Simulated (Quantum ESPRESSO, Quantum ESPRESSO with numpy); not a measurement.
# CdSe: band edges, effective masses and transport, part 5 of 5

Wanted: the gap, valleys, effective masses and constant-relaxation-time transport of CdSe.

Quantum ESPRESSO 7.5; DFT LDA, scalar-relativistic, plane waves, GBRV ultrasoft pseudopotentials.

So far, gap on the ground-state mesh (eV): step 2 (a first look on a coarse mesh) 0.242; step 3 (relaxing the structure) 0.365. The relaxed cell has a = 6.015 Å (conventional setting).

**7. Curvature at the band edges**

Central differences along 13 directions give the curvature at each extremum. Two step lengths are used, which the caption names.

The input, bands.in:

```
&CONTROL
  verbosity = 'high'
  calculation = 'bands'
  prefix      = 'x'
  outdir      = './tmp'
  pseudo_dir  = './pseudo'
/
&SYSTEM
  nbnd = 17
  ibrav       = 0
  nat         = 2
  ntyp        = 2
  ecutwfc     = 40.0
  ecutrho     = 240.0
  occupations = 'smearing'
  smearing    = 'gaussian'
  degauss     = 0.002
/
&ELECTRONS
  diago_full_acc = .true.
  diago_thr_init = 1.0d-9
  conv_thr         = 1.0d-12
  mixing_beta      = 0.7
  electron_maxstep = 100
/
ATOMIC_SPECIES
 Cd    112.4140  Cd.upf
 Se     78.9710  Se.upf
CELL_PARAMETERS angstrom
     0.000000000    3.007511480    3.007511480
     3.007511480    0.000000000    3.007511480
     3.007511480    3.007511480    0.000000000
ATOMIC_POSITIONS crystal
 Cd     0.000000000   0.000000000   0.000000000
 Se     0.750000000   0.750000000   0.750000000
K_POINTS crystal
 106
   0.000000000  0.000000000  0.000000000 1
   0.000000000  0.003829283  0.003829283 1
   0.003829283  0.000000000  0.003829283 1
   0.003829283  0.003829283  0.000000000 1
   0.002707712  0.002707712  0.005415423 1
  -0.002707712  0.002707712  0.000000000 1
   0.002707712  0.005415423  0.002707712 1
  -0.002707712  0.000000000  0.002707712 1
      [... 98 more points cut here ...]
```

The run is started by

```console
$ OMP_NUM_THREADS=1 mpirun -n 4 pw.x -nk 4 -in bands.in > bands.out
```

The program printed:

```text
[banner, memory and clock lines left out]
Program PWSCF v.7.5

     Atomic positions and unit cell read from directory:
     ./tmp/x.save/

     Message from routine setup:
     using ibrav=0 with symmetry is DISCOURAGED, use correct ibrav instead

     G-vector sticks info

     bravais-lattice index     =            0
     lattice parameter (alat)  =       8.0375  a.u.
     unit-cell volume          =     367.1542 (a.u.)^3
     number of atoms/cell      =            2
     number of atomic types    =            2
     number of electrons       =        18.00
     number of Kohn-Sham states=           17
     kinetic-energy cutoff     =      40.0000  Ry
     charge density cutoff     =     240.0000  Ry
     Exchange-correlation= SLA  PZ   NOGX NOGC
                           (   1   1   0   0   0   0   0)

     celldm(1)=   8.037503  celldm(2)=   0.000000  celldm(3)=   0.000000
     celldm(4)=   0.000000  celldm(5)=   0.000000  celldm(6)=   0.000000

     crystal axes: (cart. coord. in units of alat)
               a(1) = (   0.000000   0.707107   0.707107 )
               a(2) = (   0.707107   0.000000   0.707107 )
               a(3) = (   0.707107   0.707107   0.000000 )

     reciprocal axes: (cart. coord. in units 2 pi/alat)
               b(1) = ( -0.707107  0.707107  0.707107 )
               b(2) = (  0.707107 -0.707107  0.707107 )
               b(3) = (  0.707107  0.707107 -0.707107 )

     PseudoPot. # 1 for Cd read from file:
     ./pseudo/Cd.upf
     Pseudo is Ultrasoft + core correction, Zval = 12.0
     Using radial grid of  889 points,  6 beta functions with:
                l(1) =   0
                l(2) =   0
                l(3) =   1
                l(4) =   1
                l(5) =   2
                l(6) =   2
     Q(r) pseudized with  6 coefficients,  rinner =    1.000   1.000   1.000
                                                       1.000   1.000

     PseudoPot. # 2 for Se read from file:
     ./pseudo/Se.upf
     Pseudo is Ultrasoft + core correction, Zval =  6.0
     Using radial grid of  877 points,  6 beta functions with:
                l(1) =   0
                l(2) =   0
                l(3) =   1
                l(4) =   1
                l(5) =   2
                l(6) =   2
     Q(r) pseudized with  8 coefficients,  rinner =    1.300   1.300   1.300
                                                       1.300   1.300

     atomic species   valence    mass     pseudopotential
     Cd               12.00   112.41400     Cd( 1.00)
     Se                6.00    78.97100     Se( 1.00)

     24 Sym. Ops. (no inversion) found

   Cartesian axes

     site n.     atom                  positions (alat units)
         1        Cd     tau(   1) = (   0.0000000   0.0000000   0.0000000  )
         2        Se     tau(   2) = (   1.0606602   1.0606602   1.0606602  )

   Crystallographic axes

     site n.     atom                  positions (cryst. coord.)
         1        Cd     tau(   1) = (  0.0000000  0.0000000  0.0000000  )
         2        Se     tau(   2) = (  0.7500000  0.7500000  0.7500000  )

     number of k points=   106  Gaussian smearing, width (Ry)=  0.0020
                       cart. coord. in units 2pi/alat
        k(    1) = (   0.0000000   0.0000000   0.0000000), wk =   0.0188679
        k(    2) = (   0.0054154  -0.0000000   0.0000000), wk =   0.0188679
        k(    3) = (  -0.0000000   0.0054154   0.0000000), wk =   0.0188679
        k(    4) = (   0.0000000  -0.0000000   0.0054154), wk =   0.0188679
        k(    5) = (   0.0038293   0.0038293   0.0000000), wk =   0.0188679
        k(    6) = (   0.0038293  -0.0038293   0.0000000), wk =   0.0188679
        [...]

                       cryst. coord.
        k(    1) = (   0.0000000   0.0000000   0.0000000), wk =   0.0188679
        k(    2) = (  -0.0000000   0.0038293   0.0038293), wk =   0.0188679
        k(    3) = (   0.0038293  -0.0000000   0.0038293), wk =   0.0188679
        k(    4) = (   0.0038293   0.0038293  -0.0000000), wk =   0.0188679
        k(    5) = (   0.0027077   0.0027077   0.0054154), wk =   0.0188679
        k(    6) = (  -0.0027077   0.0027077   0.0000000), wk =   0.0188679
        [...]

     Dense  grid:    23049 G-vectors     FFT dimensions: (  40,  40,  40)

     Smooth grid:    12507 G-vectors     FFT dimensions: (  36,  36,  36)

     Dynamical RAM for                 wfc:       0.41 MB

     Dynamical RAM for     wfc (w. buffer):       0.41 MB

     Dynamical RAM for           str. fact:       0.70 MB

     Dynamical RAM for           local pot:       0.00 MB

     Dynamical RAM for          nlocal pot:       0.86 MB

     Dynamical RAM for                qrad:       2.49 MB

     Dynamical RAM for          rho,v,vnew:       2.52 MB

     Dynamical RAM for           G-vectors:       1.41 MB

     Dynamical RAM for          h,s,v(r/c):       0.05 MB

     Dynamical RAM for          <psi|beta>:       0.01 MB

     Dynamical RAM for                 psi:       0.81 MB

     Dynamical RAM for                hpsi:       0.81 MB

     Dynamical RAM for                spsi:       0.81 MB

     Dynamical RAM for      wfcinit/wfcrot:       0.82 MB

     Dynamical RAM for           addusdens:      16.71 MB

     Check: negative core charge=   -0.000001

     The potential is recalculated from file :
     ./tmp/x.save/charge-density

     negative rho (up, down):  2.192E-02 0.000E+00
     Starting wfcs are   13 randomized atomic wfcs +    4 random wfcs

     Band Structure Calculation
     Davidson diagonalization with overlap

     Computing kpt #:     1  of    27 on this pool

     Computing kpt #:     2  of    27 on this pool

     Computing kpt #:     3  of    27 on this pool

     Computing kpt #:     4  of    27 on this pool

     Computing kpt #:     5  of    27 on this pool

     Computing kpt #:     6  of    27 on this pool

     Computing kpt #:     7  of    27 on this pool

     Computing kpt #:     8  of    27 on this pool

     Computing kpt #:     9  of    27 on this pool

     Computing kpt #:    10  of    27 on this pool

     Computing kpt #:    11  of    27 on this pool

     Computing kpt #:    12  of    27 on this pool

     Computing kpt #:    13  of    27 on this pool

     Computing kpt #:    14  of    27 on this pool

     Computing kpt #:    15  of    27 on this pool

     Computing kpt #:    16  of    27 on this pool

[...]
Computing kpt #:    20  of    27 on this pool

     Computing kpt #:    21  of    27 on this pool

     Computing kpt #:    22  of    27 on this pool

     Computing kpt #:    23  of    27 on this pool

     Computing kpt #:    24  of    27 on this pool

     Computing kpt #:    25  of    27 on this pool

     Computing kpt #:    26  of    27 on this pool

     Computing kpt #:    27  of    27 on this pool

     ethr =  1.00E-09,  avg # of iterations = 66.9

     End of band structure calculation

          k = 0.0000 0.0000 0.0000 (  1471 PWs)   bands (ev):

    -7.4741  -2.6135  -2.6135  -2.6135  -2.1940  -2.1940   5.4274   5.4274
     5.4274   5.7921  11.1985  11.1985  11.1985  15.0074  16.6798  16.6798
    17.3518

          k = 0.0054-0.0000 0.0000 (  1499 PWs)   bands (ev):

    -7.4740  -2.6136  -2.6136  -2.6135  -2.1942  -2.1940   5.4209   5.4270
     5.4270   5.7987  11.1975  11.1990  11.1990  15.0088  16.6717  16.6799
    17.3523

          k =-0.0000 0.0054 0.0000 (  1499 PWs)   bands (ev):

    -7.4740  -2.6136  -2.6136  -2.6135  -2.1942  -2.1940   5.4209   5.4270
     5.4270   5.7987  11.1975  11.1990  11.1990  15.0088  16.6717  16.6799
    17.3523

          k = 0.0000-0.0000 0.0054 (  1499 PWs)   bands (ev):

    -7.4740  -2.6136  -2.6136  -2.6135  -2.1942  -2.1940   5.4209   5.4270
     5.4270   5.7987  11.1975  11.1990  11.1990  15.0088  16.6717  16.6799
    17.3523

     [... levels at further points cut ...]
          k = 0.0117-0.0117-0.0117 (  1522 PWs)   bands (ev):

    -7.4730  -2.6133  -2.6133  -2.6129  -2.1943  -2.1943   5.3457   5.4247
     5.4247   5.8696  11.1917  11.2028  11.2028  15.0268  16.6280  16.6280
    17.3305

     XML data file, pseudopotentials, collected wavefunctions
```

Elapsed: 18 s, on 4 MPI ranks of Arm Neoverse V1, shared host; peak memory 0.09 GiB.

Numbers from this step:

```
gap                             : 0.3646 eV
least direct gap at the extrema : 0.3646 eV
```

Principal masses from central differences at 0.008 and 0.03 1/Å; none where several bands meet, where no mass tensor could be fitted or where the gap at the point is too small for a parabola; 0.04 and 0.08 1/Å away from Γ, extrapolated to zero step, since the plane-wave count jumps with k. Band extrema:

| band | point | k1 | k2 | k3 | valleys in the zone | degeneracy | E - E_VBM (eV) | direct gap there (eV) | m1 (m_e) | m2 (m_e) | m3 (m_e) | DOS mass of one valley (m_e) | conductivity mass (m_e) | non-parabolicity (1/eV) |
| --- | --- | --- | --- | --- | --- | --- | --- | --- | --- | --- | --- | --- | --- | --- |
| conduction | Γ | 0 | 0 | 0 | 1 | 1 | 0.3646 | 0.3646 | 0.0367 | 0.0367 | 0.0367 | 0.0367 | 0.0367 | 2.5 |
| valence | Γ | 0 | 0 | 0 | 1 | 3 | 0 | 0.3646 | - | - | - | - | - | - |

Cartesian directions of the cell. Directional masses, by row:

| band | point | branch from the edge | offset from the edge (eV) | m along 100 (m_e) | m along 010 (m_e) | m along 001 (m_e) | m along 110 (m_e) | m along 101 (m_e) | m along 011 (m_e) | m along 111 (m_e) |
| --- | --- | --- | --- | --- | --- | --- | --- | --- | --- | --- |
| conduction | Γ | 1 | 0 | 0.0367 | 0.0367 | 0.0367 | 0.0368 | 0.0368 | 0.0368 | 0.0368 |
| valence | Γ | 1 | 0 | 0.58 | 0.58 | 0.58 | 2.72 | 2.72 | 2.72 | 1.26 |
| valence | Γ | 2 | 0 | 0.58 | 0.58 | 0.58 | 0.582 | 0.582 | 0.582 | 1.26 |
| valence | Γ | 3 | 0 | 0.0372 | 0.0372 | 0.0372 | 0.0355 | 0.0355 | 0.0355 | 0.035 |

The band alignment (eV, zero at the valence-band maximum):

|  | energy (eV) |
| --- | --- |
| conduction Γ | 0.36 |
| valence Γ | 0.00 |
| valence Γ | 0.00 |
| valence Γ | 0.00 |

The refined gap is 0.365 eV, within a few meV of the value on the ground-state mesh. The valence top is threefold here, which spin–orbit coupling would split.

**8. Transport from the interpolated bands**

The bands are interpolated by star functions and summed on a fine mesh. With rigid bands and one relaxation time τ, the Seebeck coefficient is free of τ and the conductivities scale with it.

This step: DFT LDA, scalar-relativistic, plane waves, GBRV ultrasoft pseudopotentials (Quantum ESPRESSO with numpy post-processing).

Numbers from this step:

* hole density-of-states mass at 300 K: 1.79 m_e, all valleys
* electron density-of-states mass at 300 K: 0.0543 m_e, all valleys; rough where light
* gap used: 0.3646 eV

Rigid bands, constant relaxation time; rows that the mesh does not resolve are left out; x, y and z agree. Transport, by row:

| T (K) | doping (cm^-3, + holes) | mu - E_VBM (eV) | S x (uV/K) | sigma/tau x (1/(Ω m s)) | kappa_e/tau x (W/(m K s)) | S² sigma/tau x (W/(m K² s)) | R_H, B along z (cm³/C) | Lorenz number (1e-8 V²/K²) | conductivity mass (m_e) | minority/majority carriers | mean S with tau ~ 1/DOS (uV/K) |
| --- | --- | --- | --- | --- | --- | --- | --- | --- | --- | --- | --- |
| 300 | -3.00e20 | 1.416 | -12.5 | 2.96e19 | 2.16e14 | 4.61e9 | -0.0198 | 2.43 | 0.286 | 3.20e-25 | 2.4 |
| 300 | -1.00e20 | 1.067 | -17.5 | 1.45e19 | 1.07e14 | 4.41e9 | -0.0616 | 2.46 | 0.195 | 7.20e-19 | 3.4 |
| 300 | -3.00e19 | 0.7916 | -24.6 | 6.81e18 | 4.99e13 | 4.12e9 | -0.21 | 2.44 | 0.124 | 1.00e-13 | -0.6 |
| 300 | 1.00e17 | 0.1654 | 752.2 | 4.28e15 | 7.95e10 | 2.42e9 | 70.6 | 6.19 | 0.659 | 0.0014 | -407.1 |
| 300 | 1.00e18 | 0.1058 | 580.7 | 4.21e16 | 2.33e11 | 1.42e10 | 8.49 | 1.84 | 0.67 | 1.40e-5 | 493.4 |
| 300 | 3.00e18 | 0.0771 | 486.4 | 1.26e17 | 6.83e11 | 2.99e10 | 2.83 | 1.8 | 0.669 | 1.60e-6 | 434.1 |
| 300 | 1.00e19 | 0.045 | 383.3 | 4.22e17 | 2.28e12 | 6.20e10 | 0.843 | 1.8 | 0.668 | 1.40e-7 | 336.1 |
| 300 | 3.00e19 | 0.0139 | 290.3 | 1.27e18 | 6.92e12 | 1.07e11 | 0.276 | 1.81 | 0.664 | 1.40e-8 | 246.5 |
| 300 | 1.00e20 | -0.0266 | 191.7 | 4.29e18 | 2.40e13 | 1.58e11 | 0.0794 | 1.87 | 0.657 | 8.50e-10 | 155.3 |
| 300 | 3.00e20 | -0.0803 | 111.8 | 1.28e19 | 7.91e13 | 1.60e11 | 0.0251 | 2.06 | 0.659 | 3.50e-11 | 82.3 |
| 300 | 1.00e21 | -0.1884 | 54.7 | 4.04e19 | 2.80e14 | 1.21e11 | 0.00671 | 2.31 | 0.698 | 1.60e-13 | 33.4 |
| 600 | -3.00e20 | 1.41 | -24.9 | 2.94e19 | 4.26e14 | 1.82e10 | -0.0199 | 2.42 | 0.288 | 8.60e-13 | 4.2 |
| 600 | -1.00e20 | 1.058 | -34.7 | 1.44e19 | 2.10e14 | 1.73e10 | -0.0623 | 2.44 | 0.196 | 2.30e-9 | 5.4 |
| 600 | -3.00e19 | 0.7796 | -49.6 | 6.66e18 | 9.44e13 | 1.64e10 | -0.213 | 2.36 | 0.127 | 1.70e-6 | -3.3 |
| 600 | -1.00e19 | 0.5982 | -81.3 | 3.06e18 | 4.03e13 | 2.02e10 | -0.644 | 2.2 | 0.0922 | 1.70e-4 | -15.3 |
| 600 | -1.00e18 | 0.3866 | -203.3 | 4.48e17 | 7.98e12 | 1.85e10 | -5.72 | 2.97 | - | 0.092 | -165.7 |
| 600 | -1.00e17 | 0.3269 | -214 | 1.89e17 | 1.04e13 | 8.67e9 | -13 | 9.16 | - | 0.76 | -243.6 |
| 600 | 1.00e17 | 0.3123 | -188.7 | 1.55e17 | 1.21e13 | 5.52e9 | -15 | 13.1 | - | 0.77 | -264 |
| 600 | 1.00e18 | 0.262 | 92.5 | 1.03e17 | 1.77e13 | 8.81e8 | -12.7 | 28.7 | - | 0.12 | -338.8 |
| 600 | 3.00e18 | 0.2106 | 421 | 1.49e17 | 1.33e13 | 2.64e10 | -0.769 | 14.9 | 0.577 | 0.016 | -388.8 |
| 600 | 1.00e19 | 0.1484 | 450.6 | 4.26e17 | 8.67e12 | 8.64e10 | 0.633 | 3.39 | 0.663 | 0.0015 | -215.7 |
| 600 | 3.00e19 | 0.0898 | 370.7 | 1.26e18 | 1.49e13 | 1.73e11 | 0.245 | 1.98 | 0.672 | 1.60e-4 | 161 |
| 600 | 1.00e20 | 0.0209 | 270.8 | 4.18e18 | 4.63e13 | 3.06e11 | 0.0738 | 1.85 | 0.675 | 1.30e-5 | 212.2 |
| 600 | 3.00e20 | -0.0544 | 183.3 | 1.24e19 | 1.43e14 | 4.17e11 | 0.0238 | 1.93 | 0.681 | 1.00e-6 | 141.8 |
| 600 | 1.00e21 | -0.1766 | 103.3 | 3.97e19 | 5.07e14 | 4.24e11 | 0.0065 | 2.13 | 0.71 | 2.80e-8 | 68.6 |
| 900 | -1.00e20 | 1.044 | -52 | 1.41e19 | 3.08e14 | 3.83e10 | -0.0635 | 2.42 | 0.199 | 4.90e-6 | 5.9 |
| 900 | -3.00e19 | 0.7596 | -75.8 | 6.40e18 | 1.33e14 | 3.67e10 | -0.219 | 2.31 | 0.132 | 6.30e-4 | -7.8 |
| 900 | -1.00e19 | 0.5743 | -116.1 | 2.88e18 | 6.14e13 | 3.88e10 | -0.647 | 2.37 | 0.0998 | 0.02 | -49 |
| 900 | -3.00e18 | 0.4539 | -148.4 | 1.33e18 | 5.10e13 | 2.93e10 | -1.56 | 4.26 | - | 0.25 | -114.5 |
| 900 | -1.00e18 | 0.4117 | -141.1 | 9.70e17 | 6.04e13 | 1.93e10 | -2.12 | 6.92 | - | 0.63 | -145.4 |
| 900 | -1.00e17 | 0.3933 | -127.4 | 8.48e17 | 6.71e13 | 1.38e10 | -2.36 | 8.8 | - | 0.96 | -160 |
| 900 | 1.00e17 | 0.3893 | -123.2 | 8.24e17 | 6.88e13 | 1.25e10 | -2.41 | 9.27 | - | 0.96 | -163.1 |
| 900 | 1.00e18 | 0.3722 | -99.3 | 7.34e17 | 7.64e13 | 7.23e9 | -2.57 | 11.6 | - | 0.64 | -177.3 |
| 900 | 3.00e18 | 0.3395 | -20.6 | 6.16e17 | 9.16e13 | 2.63e8 | -2.58 | 16.5 | - | 0.3 | -205.8 |
| 900 | 1.00e19 | 0.2687 | 246.5 | 6.29e17 | 9.70e13 | 3.82e10 | -0.895 | 17.1 | - | 0.053 | -264.6 |
| 900 | 3.00e19 | 0.1856 | 376.8 | 1.30e18 | 6.46e13 | 1.84e11 | 0.102 | 5.53 | 0.655 | 0.0067 | -270.9 |
| 900 | 1.00e20 | 0.0874 | 317.7 | 4.07e18 | 8.09e13 | 4.11e11 | 0.0654 | 2.21 | 0.693 | 5.80e-4 | 7.7 |
| 900 | 3.00e20 | -0.0126 | 231.5 | 1.20e19 | 2.10e14 | 6.45e11 | 0.0224 | 1.94 | 0.703 | 5.30e-5 | 152.2 |
| 900 | 1.00e21 | -0.1554 | 143.2 | 3.88e19 | 7.14e14 | 7.96e11 | 0.00625 | 2.05 | 0.727 | 2.50e-6 | 97.8 |

Mean of the diagonal. Table of Seebeck coefficient by p-type doping:

| p-type doping (cm^-3) | 300 K (μV/K) | 600 K (μV/K) | 900 K (μV/K) |
| --- | --- | --- | --- |
| 1.0e17 | 752 | -189 | -123 |
| 1.0e18 | 581 | 92.5 | -99.3 |
| 3.0e18 | 486 | 421 | -20.6 |
| 1.0e19 | 383 | 451 | 246 |
| 3.0e19 | 290 | 371 | 377 |
| 1.0e20 | 192 | 271 | 318 |
| 3.0e20 | 112 | 183 | 232 |
| 1.0e21 | 54.7 | 103 | 143 |

Table of density of states by energy, zero at the valence-band maximum; read off at these points:

energy (eV), density of states (states/eV/cell) and a bar:
```
    -1.50       1.98 ############################
    -1.44       2.08 ##############################
    -1.40       1.94 ############################
    -1.30       1.92 ############################
    -1.20       1.93 ############################
    -1.10       1.91 ############################
    -1.00       1.95 ############################
    -0.90       1.92 ############################
    -0.80       1.65 ########################
    -0.70       1.28 ##################
    -0.60       1.04 ###############
    -0.50       0.88 #############
    -0.40       0.72 ##########
    -0.30       0.59 ########
    -0.20       0.45 #######
    -0.10       0.30 ####
     0.00       0.03 
     0.10       0.00 
     0.20       0.00 
     0.30       0.00 
     0.40       0.00 
     0.50       0.00 
     0.60       0.01 
     0.70       0.01 
     0.80       0.01 
     0.90       0.01 
     1.00       0.01 
     1.10       0.03 
     1.20       0.02 
     1.30       0.03 
     1.40       0.03 
     1.50       0.05 #
     1.60       0.06 #
     1.70       0.08 #
     1.80       0.09 #
```

The hot, lightly doped rows show conduction by both carriers. Its onset is set by the gap, which a semilocal level does not get right.

Settings: bands on 20×20×20 points, 1607 star functions (5 a point), sums on 120×120×120; no shift of the gap.

The thermal density-of-states mass of electrons, 0.054 mₑ, differs from 0.037 mₑ from the curvature and the valley count: the sum on the mesh is rough for so light a band.

**9. What came out**

| Item | Value |
| --- | --- |
| gap | 0.365 eV, direct |
| valence-band maximum | Γ |
| conduction-band minimum | Γ |
| electron masses (mₑ) | 0.0367, 0.0367, 0.0367 |
| hole masses along [100], from the top branch down (mₑ) | 0.58, 0.58, 0.0372 |
| hole masses along [111], from the top branch down (mₑ) | 1.26, 1.26, 0.035 |
| Seebeck coefficient at 300 K, p-type 1e19 cm⁻³ (x, y, z) | 383, 383, 383 µV/K |

**Reading.** CdSe has a direct gap of 0.36 eV at this level, from Γ to Γ, with conductivity masses of 0.037 mₑ (from the curvature) for electrons and 0.67 mₑ (thermal average) for holes. The conduction valley is nearly isotropic. It turns non-parabolic quickly (2.5 per eV), so the mass rises with filling. The valence top is 3-fold degenerate, so holes have several branches whose masses depend on direction. Spin–orbit coupling, left out here, would split a branch off, which lowers the hole density of states and the p-type Seebeck coefficient. At 1e20 cm⁻³ and 300 K the power factor over τ is larger for holes, by a factor of 36; equal relaxation times are assumed, which favours heavy bands. At low doping and high temperature, carriers excited across this gap cut the Seebeck coefficient and raise the Lorenz number. In a two-band k·p picture mₑ/m* = 1 + E_P/E_g, which gives a Kane energy of 10 eV: the mass scales with the gap, so a level that opens the gap makes the electrons heavier. Semilocal functionals usually give gaps that are too small, and light masses that are too light along with them. Spin–orbit coupling is left out, which can shift and split bands of the heavier elements.

[Launcher and loader lines and one remark on files are left out of these logs.]

[Logs are printed without paths, hosts, clocks, repeated set-up lines and the standing remarks that a program may print on its own settings, such as how far it seeks lower states.]

[Hosts, paths, dates, database ids (printed as entryN), source tags and the programs' standing remarks are cut or masked in the printed files.]
